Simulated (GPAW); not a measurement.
Computed O K edges (GPAW, LDA, excited-electron core hole (neutral cell), supercells with 5.5 to 6.6 Å between holes, Gaussian full width 0.9 eV up to 4 eV, rising linearly to 3.5 eV at 25 eV) of these absorbers are given in random order:
A. AgO (C2/c): 2 Ag at 2.04 Å and 2 Ag at 2.36 Å (4-fold, site symmetry 2)
B. AgO (I4_1/a): 2 Ag at 2.02 Å and 1 Ag at 2.17 Å (distorted pyramidal, site symmetry 1)

Energy from 524.0 eV of photon energy (total-energy differences, less 8.8 eV, the free-atom term for the hole's spin); mean of 1 over the first 20 eV. In the free atom LDA prices this hole about 4 eV below PBE, which is itself good to a few eV.

```csv
E (eV),spectrum 1,spectrum 2
-2.0,0.00,0.00
-1.4,0.00,0.00
-0.8,0.07,0.00
-0.2,1.07,0.24
0.4,1.93,1.73
1.0,0.47,1.90
1.6,0.11,0.55
2.2,0.20,0.31
2.8,0.44,0.68
3.4,0.78,0.96
4.0,1.30,1.02
4.6,1.88,1.23
5.2,1.95,1.20
5.8,2.14,1.31
6.4,2.18,1.33
7.0,1.65,1.21
7.6,1.16,1.26
8.2,0.94,1.15
8.8,0.82,1.09
9.4,0.79,1.12
10.0,0.88,1.07
10.6,0.92,0.97
11.2,0.85,0.87
11.8,0.80,0.78
12.4,0.82,0.77
13.0,0.90,0.84
13.6,0.96,0.92
14.2,0.97,0.96
14.8,0.95,0.94
15.4,0.88,0.92
16.0,0.80,0.90
16.6,0.74,0.88
17.2,0.71,0.88
17.8,0.72,0.88
18.4,0.74,0.89
19.0,0.78,0.90
19.6,0.84,0.91
20.2,0.92,0.89
20.8,1.01,0.86
21.4,1.11,0.82
22.0,1.19,0.79
22.6,1.22,0.77
23.2,1.19,0.76
23.8,1.11,0.74
24.4,1.01,0.72
25.0,0.91,0.71
25.6,0.84,0.70
26.2,0.79,0.71
26.8,0.79,0.74
27.4,0.81,0.77
28.0,0.84,0.80
28.6,0.88,0.83
29.2,0.91,0.85
29.8,0.92,0.86
30.4,0.92,0.86
31.0,0.90,0.88
31.6,0.89,0.90
```

Q: Which spectrum belongs to which crystal?

Spectrum 1 is A (rising edge 523.7 eV, maxima 0.3 eV (2.02) and 6.1 eV (2.25) above its zero). Spectrum 2 is B (rising edge 524.0 eV, maxima 0.3 eV (2.24) and 5.8 eV (1.36) above its zero). After the best relative shift (up to 4 eV allowed) the shapes differ by 33 % r.m.s. (of the curve's own r.m.s. level). Between 0 and 20 eV on the axis shown, they part most near 1.0 eV, where AgO (I4_1/a) is higher by 1.4. The rising edges span 0.4 eV, lowest for AgO (C2/c). The computed edges of the forms differ. How much of a difference is left by the finite cells wasn't tested for these crystals.

 Lifetime broadening is put in by hand, and intensities beyond about 20 eV depend on it. Meshes are coarse enough for small ripples in AgO (C2/c) and AgO (I4_1/a). No gap over 0.35 eV is found on the unit cell's mesh (right for a metal, a fault of the functional for a small-gap or correlated insulator) in AgO (C2/c) and AgO (I4_1/a). Some cells keep the holes under 6.5 Å apart, so shapes are probably not fully converged. The structures are entries of the Crystallography Open Database, used as given.

Wall times in the study that this comes from, which may hold more runs than are used here (GPAW, LDA, AgO, cutoff 500 eV), on shared hosts:

| run | atoms | k-mesh | spectrum's k-mesh | empty bands | core hole | hardware | runs | wall time |
| --- | --- | --- | --- | --- | --- | --- | --- | --- |
| SCF | 16 | 3×3×3 | – | – | – | 4 MPI ranks of AMD EPYC 7R43 (Zen 3) | 1 | 77 s |
| SCF | 16 | 4×4×4 | – | – | – | 4 MPI ranks of AMD EPYC 7R43 (Zen 3) | 1 | 3.1 min |
| core-level spectrum | 16 | 4×4×4 | 4×4×4 | 129 | XCH | 4 MPI ranks of AMD EPYC 7R43 (Zen 3) | 1 | 8.2 min |
| SCF | 4 | 8×8×5 | – | – | – | 2 MPI ranks of Arm Neoverse V2 | 1 | 47 s |
| SCF | 12 | 3×4×4 | – | – | – | 2 MPI ranks of Arm Neoverse V2 | 2 | 79 to 85 s each |
| core-level spectrum | 12 | 3×4×4 | 4×4×4 | 98 | XCH | 2 MPI ranks of Arm Neoverse V2 | 1 | 6.3 min |
| SCF | 12 | 3×3×3 | – | – | – | 2 MPI ranks of Arm Neoverse V2 | 2 | 48 to 52 s each |

[Logs are printed without paths, hosts, clocks, repeated set-up lines and the standing remarks that a program may print on its own settings, such as how far it seeks lower states.]

[Hosts, paths, dates, database ids (printed as entryN), source tags and the programs' standing remarks are cut or masked in the printed files.]
